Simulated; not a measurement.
# SnO2: band edges, effective masses and transport, part 2 of 5

Aim: where do the bands of SnO2 have their extrema, how heavy are electrons and holes, and what Seebeck coefficient follows?

DFT PBEsol, scalar-relativistic, plane waves, PAW; PAW set soft_1.

So far, gap on the ground-state mesh (eV): step 2 (a first look on a coarse mesh) 1.29.

## (3) Relaxing the structure

Band edges move by tens of meV for each per cent of volume, so cell and ions are relaxed before anything is read from the bands.

input.yaml reads:

```yaml
crystal:
  lattice:
    - [4.73514617, 0.0, 0.0]
    - [0.0, 5.75091223, 0.0]
    - [0.0, 0.0, 5.24711425]
  atoms:
    - { symbol: Sn, position: [0.5, 0.66544775, 0.75] }
    - { symbol: Sn, position: [0.0, 0.83455225, 0.25] }
    - { symbol: Sn, position: [0.5, 0.33455225, 0.25] }
    - { symbol: Sn, position: [0.0, 0.16544775, 0.75] }
    - { symbol: O, position: [0.73030504, 0.60712347, 0.07860358] }
    - { symbol: O, position: [0.23030504, 0.89287653, 0.92139642] }
    - { symbol: O, position: [0.76969496, 0.89287653, 0.57860358] }
    - { symbol: O, position: [0.26969496, 0.60712347, 0.42139642] }
    - { symbol: O, position: [0.73030504, 0.39287653, 0.57860358] }
    - { symbol: O, position: [0.23030504, 0.10712347, 0.42139642] }
    - { symbol: O, position: [0.76969496, 0.10712347, 0.07860358] }
    - { symbol: O, position: [0.26969496, 0.39287653, 0.92139642] }
kpoints:
  mp_grid: { grid: [6, 4, 4] }
hamiltonian:
  xc: pbesol
  pseudopotentials: { kind: paw, paw: { folder: soft_1 }, xc_functional: pbe }
scf:
  occupations: { method: gaussian, width: 0.02 }
output:
  forces: true
  stress: true
  eigenvalues: true
  write_density: true
  write_potential: true
  elf: true
  volumetric_format: npy
basis:
  ecutwfc: 600.0
relax:
  adjacent_minimum: "off"
  f_tol: 0.005
  max_steps: 80
  cell: { stress_tol: 0.05 }
```

Launch:

```
$ dft run input.yaml --threads 4 --pin off --max-ram 16384MiB --backend cpu --events-out ev --progress --plain --runs-dir out
```

Numbers of over 12 decimals in the logs are rounded to 6 here.

The program printed:

```text
[...]
Crystal: 12 atoms, lattice volume = 142.886 Å³
Basis set: ecut = 600 eV, 4801 PW (Γ), exchange–correlation on 80×96×90 points (8 copies of the dense FFT grid, shifted against one another)
Bands: 64, of which v1, the nominal top of the filled ones, is band 52 counted from 1 (51 counted from 0)
Symmetry: 8 space group operations
[...]
k-points: 36 of 96
[...]
SCF iter   1: F=—  HF=-28287.440958 eV  |F-HF|=—  |Δ(HF+E_count)|=         —  Δρ=6.98e-2  dr2=5.07e0  ethr=3.10e-3  ⟨swp⟩=6.2  Hψ=9641  notcnv=0  defer=6
[...]
SCF iter   8: F=-28286.330567 eV  HF=-28286.330567 eV  |F-HF|=1.28e-9  |Δ(HF+E_count)|=   1.00e-7  Δρ=2.53e-6  dr2=7.23e-9  ethr=9.62e-11  ⟨swp⟩=17.7  Hψ=19396  notcnv=0
SCF 1 converged in 8 iterations: F = -28286.330567 eV  dr2 = 7.23e-9
[...]
relax step   1: F+E_penalty+E_count = -28286.33056747 eV  Δ(F+E_penalty+E_count) = +0.000e0 eV  max|allowed force component| = 5.347e-2 eV/Å  Δτ_max = 0.0000 Å  P = +0.504 GPa  Ω = 142.886 Å³  (8 SCF iters, dr2 threshold 1.00e-7 eV, accepted)
Crystal: 12 atoms, lattice volume = 143.066 Å³
[...]
iter 1 solved again at ethr=1.03e-6 eV; its pass at ethr=3.10e-3 eV (dr2=1.07e-3 eV) is discarded
[...]
SCF iter   5: F=-28286.332657 eV  HF=-28286.332657 eV  |F-HF|=5.54e-8  |Δ(HF+E_count)|=   1.13e-7  Δρ=8.16e-6  dr2=7.24e-8  ethr=7.13e-10  ⟨swp⟩=13.5  Hψ=19759  notcnv=0
SCF 2 converged in 5 iterations: F = -28286.332657 eV  dr2 = 7.24e-8
relax step   2: F+E_penalty+E_count = -28286.33265659 eV  Δ(F+E_penalty+E_count) = -2.089e-3 eV  max|allowed force component| = 1.039e-2 eV/Å  Δτ_max = 0.0077 Å  P = +0.085 GPa  Ω = 143.066 Å³  energy of the carried Pulay correction = -2.034e-5 eV  (5 SCF iters, dr2 threshold 7.42e-7 eV, accepted)
Crystal: 12 atoms, lattice volume = 143.127 Å³
Basis set: ecut = 600 eV, 4817 PW (Γ), exchange–correlation on 80×96×90 points (8 copies of the dense FFT grid, shifted against one another)
[...]
SCF iter   5: F=-28286.332904 eV  HF=-28286.332904 eV  |F-HF|=6.12e-9  |Δ(HF+E_count)|=   1.04e-7  Δρ=2.88e-6  dr2=6.96e-9  ethr=1.57e-10  ⟨swp⟩=12.9  Hψ=17705  notcnv=0
SCF 3 converged in 5 iterations: F = -28286.332904 eV  dr2 = 6.96e-9
[...]
relax step   3: F+E_penalty+E_count = -28286.33290376 eV  Δ(F+E_penalty+E_count) = -2.472e-4 eV  max|allowed force component| = 6.823e-3 eV/Å  Δτ_max = 0.0031 Å  P = -0.054 GPa  Ω = 143.127 Å³  energy of the carried Pulay correction = -2.721e-5 eV  (5 SCF iters, dr2 threshold 1.63e-7 eV, accepted)
[...]
relax step   4: F+E_penalty+E_count = -28286.33293656 eV  Δ(F+E_penalty+E_count) = -3.281e-5 eV  max|allowed force component| = 2.566e-3 eV/Å  Δτ_max = 0.0005 Å  P = -0.005 GPa  Ω = 143.097 Å³  energy of the carried Pulay correction = -2.388e-5 eV  (5 SCF iters, dr2 threshold 2.09e-8 eV, accepted)
[...]
SCF iter   1: F=—  HF=-28286.332968 eV  |F-HF|=—  |Δ(HF+E_count)|=         —  Δρ=2.20e-5  dr2=1.13e-8  ethr=5.64e-8  ⟨swp⟩=4.0  Hψ=17309  notcnv=0
eigensolver tolerance schedule: the retry pair's looser diagonalisation over-reported the residual by 5197.07 of it (diagonalisation noise at 0.10 of the residual, at the tolerance the schedule requests for it); recorded, not acted on — ethr = c·dr2/N_el stays at c = 1.0e-1
SCF iter   2: F=—  HF=-28286.332959 eV  |F-HF|=—  |Δ(HF+E_count)|=   8.83e-6  Δρ=1.11e-5  dr2=3.85e-9  ethr=1.08e-11  ⟨swp⟩=3.3  Hψ=5276  notcnv=0
[...]
SCF iter   4: F=-28286.332961 eV  HF=-28286.332961 eV  |F-HF|=7.28e-12  |Δ(HF+E_count)|=   7.71e-8  Δρ=2.09e-7  dr2=4.36e-11  ethr=1.00e-12  ⟨swp⟩=6.4  Hψ=12949  notcnv=0
SCF 5 converged in 4 iterations: F = -28286.332961 eV  dr2 = 4.36e-11
relax step   5: F+E_penalty+E_count = -28286.33296077 eV  Δ(F+E_penalty+E_count) = -2.420e-5 eV  max|allowed force component| = 2.556e-3 eV/Å  Δτ_max = 0.0000 Å  P = -0.005 GPa  Ω = 143.097 Å³  stress off target by 1.85e-2 GPa  SCF on the basis re-selected at this cell (its energy is not comparable with the rows above)  (4 SCF iters)
basis re-selected at this cell: Δ(F+E_penalty+E_count) = -2.420e-5 eV, ΔP = +0.000 GPa vs the last step (what re-selecting the basis moved, of the pressure what is left beyond the Pulay correction that the steps carried, after the strain that the cell walked since its last selection, with what the two solves' SCF thresholds leave and, on support functions, any second-order correction that the steps lacked; it is no m [...]
SCF converged after 4 iterations
Free energy (F): -28286.332961 eV
[...]
Internal energy: -28286.332961 eV  (E = F + TS)
E sigma→0 (E₀):  -28286.332961 eV
Fermi energy:    9.748805 eV
[...]
--- Forces (eV/Å), atoms counted from 1 ---
  atom   1  Sn     0.00000000     0.00255600     0.00000000
  atom   2  Sn     0.00000000    -0.00255600    -0.00000000
  atom   3  Sn     0.00000000    -0.00255600     0.00000000
  atom   4  Sn     0.00000000     0.00255600     0.00000000
  atom   5  O     -0.00027096     0.00141436    -0.00150806
  atom   6  O     -0.00027096    -0.00141436     0.00150806
  atom   7  O      0.00027096    -0.00141436    -0.00150806
  atom   8  O      0.00027096     0.00141436     0.00150806
  atom   9  O     -0.00027096    -0.00141436    -0.00150806
  atom  10  O     -0.00027096     0.00141436     0.00150806
  atom  11  O      0.00027096     0.00141436    -0.00150806
  atom  12  O      0.00027096    -0.00141436     0.00150806
  max |Σ_I F_I| component: 1.95e-18 eV/Å
--- Stress (GPa, compression-positive) ---
       -0.002368       0.000000       0.000000
        0.000000       0.005104       0.000000
        0.000000       0.000000      -0.018500
  P = ⅓ Tr σ = -0.0053 GPa (-0.053 kbar)
--- Band table (eV; the first three rows and the last of 36) ---
  k-point 0: bands = [... 48 lower, 8.5416, 8.9602, 9.0082, 9.1169, 10.3806, 15.1931, 15.2543, 15.7874, ... 8 higher]
  k-point 1: bands = [... 48 lower, 8.5526, 8.9559, 8.9868, 9.0110, 11.6476, 14.8163, 15.1718, 15.6439, ... 8 higher]
  k-point 2: bands = [... 48 lower, 8.8872, 8.8872, 8.9521, 8.9521, 13.4678, 13.4678, 15.2004, 15.2004, ... 8 higher]
  k-point 35: bands = [... 48 lower, 8.7634, 8.7634, 8.7634, 8.7634, 14.4470, 14.4470, 14.4470, 14.4470, ... 8 higher]
--- Relaxed structure (4 steps of the walk, 4 accepted, 1 SCFs on fresh bases) ---
  F+E_penalty+E_count = -28286.33296077 eV   max|allowed force component| = 2.556e-3 eV/Å   (the final SCF, on the basis selected at the relaxed cell)
  cell:  # Å, volume = 143.0974 Å³
    - [4.742141, 0.0, 0.0]
    - [0.0, 5.749985, 0.0]
    - [0.0, 0.0, 5.247960]
  atoms:
    - { symbol: Sn, position: [0.5, 0.666371, 0.750000] }
    - { symbol: Sn, position: [0, 0.833629, 0.25] }
    - { symbol: Sn, position: [0.5, 0.333629, 0.25] }
    - { symbol: Sn, position: [0, 0.166371, 0.750000] }
    - { symbol: O, position: [0.730876, 0.605567, 0.077749] }
    - { symbol: O, position: [0.230876, 0.894433, 0.922251] }
    - { symbol: O, position: [0.769124, 0.894433, 0.577749] }
    - { symbol: O, position: [0.269124, 0.605567, 0.422251] }
    - { symbol: O, position: [0.730876, 0.394433, 0.577749] }
    - { symbol: O, position: [0.230876, 0.105567, 0.422251] }
    - { symbol: O, position: [0.769124, 0.105567, 0.077749] }
    - { symbol: O, position: [0.269124, 0.394433, 0.922251] }
```

Wall time 48 s (4 threads of Arm Neoverse V1, shared host); peak memory 1 GiB; 3.2 min of CPU time.

Relaxation path:

```
step  energy less that of the first step (eV)  largest force component (eV/Å)  pressure (GPa)  volume (Å³)
   1                                   0.0000                          0.0535            0.50       142.89
   2                                  -0.0021                          0.0104            0.08       143.07
   3                                  -0.0023                          0.0068           -0.05       143.13
   4                                  -0.0024                          0.0026           -0.01       143.10
  5*                                  -0.0024                          0.0026           -0.01       143.10
```

Relaxation steps marked * repeat the geometry before them on a plane-wave basis chosen anew for their cell, so energy and pressure can jump there.

Forces are held to the 8 operations that the run works with; a distortion that breaks them can't arise in this run.

```
conventional cell, symmetrised  before  after  change
                         a (Å)   4.735  4.742  +0.1 %
                         b (Å)   5.751  5.750  -0.0 %
                         c (Å)   5.247  5.248  +0.0 %
              volume (Å³/atom)   11.91  11.92  +0.1 %
```

The atoms that moved most (Å, as changes of fractional coordinates times the final cell):

```
atom      dx      dy      dz  length
  O5   0.003  -0.009  -0.004   0.010
  O8  -0.003  -0.009   0.004   0.010
 O12  -0.003   0.009   0.004   0.010
  O9   0.003   0.009  -0.004   0.010
  O6   0.003   0.009   0.004   0.010
 O11  -0.003  -0.009  -0.004   0.010
  O7  -0.003   0.009  -0.004   0.010
 O10   0.003  -0.009   0.004   0.010
```

Numbers from this step:

- free energy: -28286.3330 eV
- pressure: -0.005254 GPa
- energy per atom: -2357.1944 eV
- volume per atom: 11.92 Å³/atom
- gap on the ground-state mesh: 1.264 eV
- direct gap on the ground-state mesh: 1.264 eV

ELF in the bc plane at fractional x = 0.231, with atoms of O within 0.2 Å of it. It is the smooth field of the valence electrons, not physical close to the nuclei.

Ten even steps from '_' (0.04) to '@' (0.83), each cell a mean:
```
@@==__::%%%%**@@@@==__--%%%%++%%
@@--..::##@@##@@@@==__--%%@@**%%
**::....++%%@@%%**::__::**@@@@@@
........::==++--..____..::==++==
..::::....________..::..________
++##**==::____..++####==..____..
@@@@@@%%==____++@@@@@@%%==____++
@@****@@**....##@@####@@++....##
@@####@@**....**@@%%%%@@++....**
%%@@@@%%==....==##%%@@##--....--
--++++--....__..::==++--........
__________..::..________....::..
--______::**##**--______--++##**
%%::__..**@@@@@@%%--__::##@@@@@@
```
Columns run along b (5.7 Å), rows up along c (5.2 Å). Atoms in or near the plane, at fractional coordinates: O at (0.89, 0.92), O at (0.61, 0.42), O at (0.11, 0.42), O at (0.39, 0.92).

Electrostatic potential energy in the bc plane at fractional x = 0.231, with atoms of O within 0.2 Å of it. With pseudopotentials it is smooth inside the atoms' cores, unlike the true potential.

Ten even steps from '0' (-29 eV) to '9' (14 eV), each cell a mean:
```
6999710179997100
7888720279997201
8877875799889756
9877899999889999
9888899999999999
9888999999899999
7337999973379999
3003999940049999
4004999950058889
8558988985588778
9999888999987778
9999989999998889
9999999999999889
9999953599999524
```
Columns run along b (5.7 Å; values clipped at the 3rd and 97th percentile), rows up along c (5.2 Å). Atoms in or near the plane, at fractional coordinates: O at (0.89, 0.92), O at (0.61, 0.42), O at (0.11, 0.42), O at (0.39, 0.92).

Valence density in the bc plane at fractional x = 0.231, with atoms of O within 0.2 Å of it. It is the smooth field of the valence electrons, not physical close to the nuclei.

Ten even steps from '_' (0.1 e/Å³) to '@' (7.1 e/Å³), each cell a mean:
```
..______..==%%**..______..++@@**
..______..==##==..______..==%%++
__________..::..__________..::..
________________________________
________________________________
________________________________
..----..________..----..________
--%%%%--________--####::________
::####::________::****::________
..::::..__________....__________
________________________________
________________________________
________________________________
__________..--::__________::--::
```
Columns run along b (5.7 Å), rows up along c (5.2 Å). Atoms in or near the plane, at fractional coordinates: O at (0.89, 0.92), O at (0.61, 0.42), O at (0.11, 0.42), O at (0.39, 0.92).

## (4) Tighter thresholds

The runs that follow take small differences, which need a base closer to rest than an ordinary relaxation gives.

input.yaml reads:

```yaml
crystal:
  lattice:
    - [4.7421412678, 0.0, 0.0]
    - [0.0, 5.7499845639, 0.0]
    - [0.0, 0.0, 5.2479602577]
  atoms:
    - { symbol: Sn, position: [0.5, 0.6663708852, 0.75] }
    - { symbol: Sn, position: [0.0, 0.8336291148, 0.25] }
    - { symbol: Sn, position: [0.5, 0.3336291148, 0.25] }
    - { symbol: Sn, position: [0.0, 0.1663708852, 0.75] }
    - { symbol: O, position: [0.7308760795, 0.6055669074, 0.0777490402] }
    - { symbol: O, position: [0.2308760795, 0.8944330926, 0.9222509598] }
    - { symbol: O, position: [0.7691239205, 0.8944330926, 0.5777490402] }
    - { symbol: O, position: [0.2691239205, 0.6055669074, 0.4222509598] }
    - { symbol: O, position: [0.7308760795, 0.3944330926, 0.5777490402] }
    - { symbol: O, position: [0.2308760795, 0.1055669074, 0.4222509598] }
    - { symbol: O, position: [0.7691239205, 0.1055669074, 0.0777490402] }
    - { symbol: O, position: [0.2691239205, 0.3944330926, 0.9222509598] }
kpoints:
  mp_grid: { grid: [6, 4, 4] }
hamiltonian:
  xc: pbesol
  pseudopotentials: { kind: paw, paw: { folder: soft_1 }, xc_functional: pbe }
scf:
  occupations: { method: fixed }
output:
  forces: true
  stress: true
  eigenvalues: true
basis:
  ecutwfc: 600.0
relax:
  adjacent_minimum: "off"
  f_tol: 0.001
  max_steps: 60
  cell: { stress_tol: 0.01 }
```

The program printed:

```text
[...]
Crystal: 12 atoms, lattice volume = 143.097 Å³
Basis set: ecut = 600 eV, 4817 PW (Γ), exchange–correlation on 80×96×90 points (8 copies of the dense FFT grid, shifted against one another)
Bands: 64, of which v1, the nominal top of the filled ones, is band 52 counted from 1 (51 counted from 0)
Symmetry: 8 space group operations
[...]
k-points: 36 of 96
[...]
- { symbol: O, position: [0.730864, 0.605568, 0.077719] }
    - { symbol: O, position: [0.230864, 0.894432, 0.922281] }
    - { symbol: O, position: [0.769136, 0.894432, 0.577719] }
    - { symbol: O, position: [0.269136, 0.605568, 0.422281] }
    - { symbol: O, position: [0.730864, 0.394432, 0.577719] }
    - { symbol: O, position: [0.230864, 0.105568, 0.422281] }
    - { symbol: O, position: [0.769136, 0.105568, 0.077719] }
    - { symbol: O, position: [0.269136, 0.394432, 0.922281] }
[key lines of the parts left out:]
SCF converged after 5 iterations
Free energy (F): -28286.332964 eV
Fermi energy:    9.116999 eV
P = ⅓ Tr σ = -0.0032 GPa (-0.032 kbar)
```

The job ended after 36 s (4 threads; peak memory 1 GiB).

Little changed from the start: no atom moved by 0.005 Å and no cell edge by 0.1 %.

This step gave:

| Quantity | Value |
| --- | --- |
| pressure | -0.003230 GPa |

## (5) Bands over the whole zone

A mesh of 10×8×8 points at fixed density shows where the extrema lie and feeds the interpolation.

input.yaml reads:

```yaml
crystal:
  lattice:
    - [4.7425310751, 0.0, 0.0]
    - [0.0, 5.7500139114, 0.0]
    - [0.0, 0.0, 5.2474475284]
  atoms:
    - { symbol: Sn, position: [0.5, 0.6664279373, 0.75] }
    - { symbol: Sn, position: [0.0, 0.8335720627, 0.25] }
    - { symbol: Sn, position: [0.5, 0.3335720627, 0.25] }
    - { symbol: Sn, position: [0.0, 0.1664279373, 0.75] }
    - { symbol: O, position: [0.7308642067, 0.6055684364, 0.0777189199] }
    - { symbol: O, position: [0.2308642067, 0.8944315636, 0.9222810801] }
    - { symbol: O, position: [0.7691357933, 0.8944315636, 0.5777189199] }
    - { symbol: O, position: [0.2691357933, 0.6055684364, 0.4222810801] }
    - { symbol: O, position: [0.7308642067, 0.3944315636, 0.5777189199] }
    - { symbol: O, position: [0.2308642067, 0.1055684364, 0.4222810801] }
    - { symbol: O, position: [0.7691357933, 0.1055684364, 0.0777189199] }
    - { symbol: O, position: [0.2691357933, 0.3944315636, 0.9222810801] }
kpoints:
  mp_grid: { grid: [6, 4, 4] }
  band_path:
    path:
      - [[0.0, 0.0, 0.0], [0.5, 0.0, 0.0], [0.5, 0.5, 0.0], [0.0, 0.5, 0.0], [0.0, 0.0, 0.0], [0.0, 0.0, 0.5], [0.5, 0.0, 0.5], [0.5, 0.5, 0.5], [0.0, 0.5, 0.5], [0.0, 0.0, 0.5]]
      - [[0.5, 0.0, 0.0], [0.5, 0.0, 0.5]]
      - [[0.0, 0.5, 0.0], [0.0, 0.5, 0.5]]
      - [[0.5, 0.5, 0.0], [0.5, 0.5, 0.5]]
    npoints: 8
hamiltonian:
  xc: pbesol
  pseudopotentials: { kind: paw, paw: { folder: soft_1 }, xc_functional: pbe }
scf:
  occupations: { method: gaussian, width: 0.01 }
  n_extra_bands: 18
output:
  eigenvalues: true
  boltztrap: { nscf_kmesh: [10, 8, 8] }
basis:
  ecutwfc: 600.0
checkpoint:
  read: start.run
  write: ck
  compress: false
  write_wavefunctions: false
  write_every: 100000
```

The program printed:

```text
Warning: checkpoint.read: basis.xc_grid differs: saved 2, current 1 (points along each axis for each point of the dense box; where the key is left out runs that use forces, runs that use the stress, dielectric runs by a finite field, finite-displacement phonons, runs of phonons.displacement_patterns under a GGA or a meta-GGA, phonons by method: dfpt, dielectric runs by the response, runs on support functions, runs on [...]
[...]
Crystal: 12 atoms, lattice volume = 143.096 Å³
Basis set: ecut = 600 eV, 4817 PW (Γ)
Bands: 70, of which v1, the nominal top of the filled ones, is band 52 counted from 1 (51 counted from 0)
Symmetry: 8 space group operations
[...]
k-points: 36 of 96
[...]
SCF iter   2: F=-28286.332992 eV  HF=-28286.332992 eV  |F-HF|=4.22e-10  |Δ(HF+E_count)|=   1.08e-7  Δρ=6.99e-7  dr2=5.60e-10  ethr=1.00e-12  ⟨swp⟩=6.4  Hψ=9673  notcnv=0
SCF 1 converged in 2 iterations: F = -28286.332992 eV  dr2 = 5.60e-10
[...]
NSCF: frozen V_eff on 100 k-points
[...]
SCF converged after 2 iterations
Free energy (F): -28286.332992 eV
[...]
Internal energy: -28286.332992 eV  (E = F + TS)
E sigma→0 (E₀):  -28286.332992 eV
Fermi energy:    9.748987 eV
[...]
--- Band table (eV; the first three rows and the last of 36) ---
  k-point 0: bands = [... 48 lower, 8.5420, 8.9601, 9.0082, 9.1170, 10.3810, 15.1922, 15.2551, 15.7888, ... 14 higher]
  k-point 1: bands = [... 48 lower, 8.5529, 8.9557, 8.9866, 9.0110, 11.6481, 14.8171, 15.1712, 15.6445, ... 14 higher]
  k-point 2: bands = [... 48 lower, 8.8873, 8.8873, 8.9520, 8.9520, 13.4684, 13.4684, 15.2004, 15.2004, ... 14 higher]
  k-point 35: bands = [... 48 lower, 8.7632, 8.7632, 8.7632, 8.7632, 14.4468, 14.4468, 14.4468, 14.4468, ... 14 higher]
```

The job ended after 46 s (4 threads; peak memory 1.5 GiB; 3 min of CPU time).

Electronic bands along the path, in eV, zero at the Fermi level of the run; v1 is the highest filled band, c1 the lowest empty one:

```
    point     v4     v3     v2     v1    c1    c2    c3    c4
        Γ  -1.21  -0.79  -0.74  -0.63  0.63  5.44  5.51  6.04
  halfway  -1.18  -1.02  -0.68  -0.68  2.00  4.57  5.20  5.26
        X  -0.90  -0.90  -0.67  -0.67  3.80  3.80  4.54  4.54
  halfway  -1.05  -1.05  -0.76  -0.76  4.04  4.04  4.92  4.92
        S  -1.21  -1.21  -0.82  -0.82  4.26  4.26  5.34  5.34
  halfway  -1.10  -1.10  -0.85  -0.85  3.77  3.77  5.81  5.81
        Y  -1.52  -1.52  -0.71  -0.71  3.36  3.36  6.14  6.14
  halfway  -1.31  -1.19  -0.73  -0.72  1.72  4.78  5.72  6.30
        Γ  -1.21  -0.79  -0.74  -0.63  0.63  5.44  5.51  6.04
  halfway  -1.20  -0.79  -0.76  -0.74  1.90  5.07  5.42  5.89
        Z  -0.86  -0.86  -0.80  -0.80  3.72  3.72  5.45  5.45
  halfway  -1.11  -1.11  -0.68  -0.68  3.65  3.65  5.26  5.26
        U  -0.85  -0.85  -0.85  -0.85  4.25  4.25  4.25  4.25
  halfway  -0.93  -0.93  -0.93  -0.93  4.47  4.47  4.47  4.47
        R  -0.99  -0.99  -0.99  -0.99  4.70  4.70  4.70  4.70
  halfway  -1.23  -1.23  -0.72  -0.72  4.39  4.39  5.09  5.09
        T  -0.94  -0.94  -0.94  -0.94  4.81  4.81  4.81  4.81
  halfway  -1.01  -1.01  -0.88  -0.88  4.12  4.12  5.29  5.29
        Z  -0.86  -0.86  -0.80  -0.80  3.72  3.72  5.45  5.45
jump to X  -0.90  -0.90  -0.67  -0.67  3.80  3.80  4.54  4.54
  halfway  -0.93  -0.93  -0.71  -0.71  4.11  4.11  4.43  4.43
        U  -0.85  -0.85  -0.85  -0.85  4.25  4.25  4.25  4.25
jump to Y  -1.52  -1.52  -0.71  -0.71  3.36  3.36  6.14  6.14
  halfway  -1.20  -1.20  -0.72  -0.72  3.77  3.77  5.81  5.81
        T  -0.94  -0.94  -0.94  -0.94  4.81  4.81  4.81  4.81
jump to S  -1.21  -1.21  -0.82  -0.82  4.26  4.26  5.34  5.34
```

The path shows a nearly direct (within 0.01 eV) gap of 1.25 eV (valence top between Γ and X, conduction bottom at Γ).

(Continued in part 3 of 5.)

[Launcher and loader lines and one remark on files are left out of these logs.]

[Logs are printed without paths, hosts, clocks, repeated set-up lines and the standing remarks that a program may print on its own settings, such as how far it seeks lower states.]

[Hosts, paths, dates, database ids (printed as entryN), source tags and the programs' standing remarks are cut or masked in the printed files.]
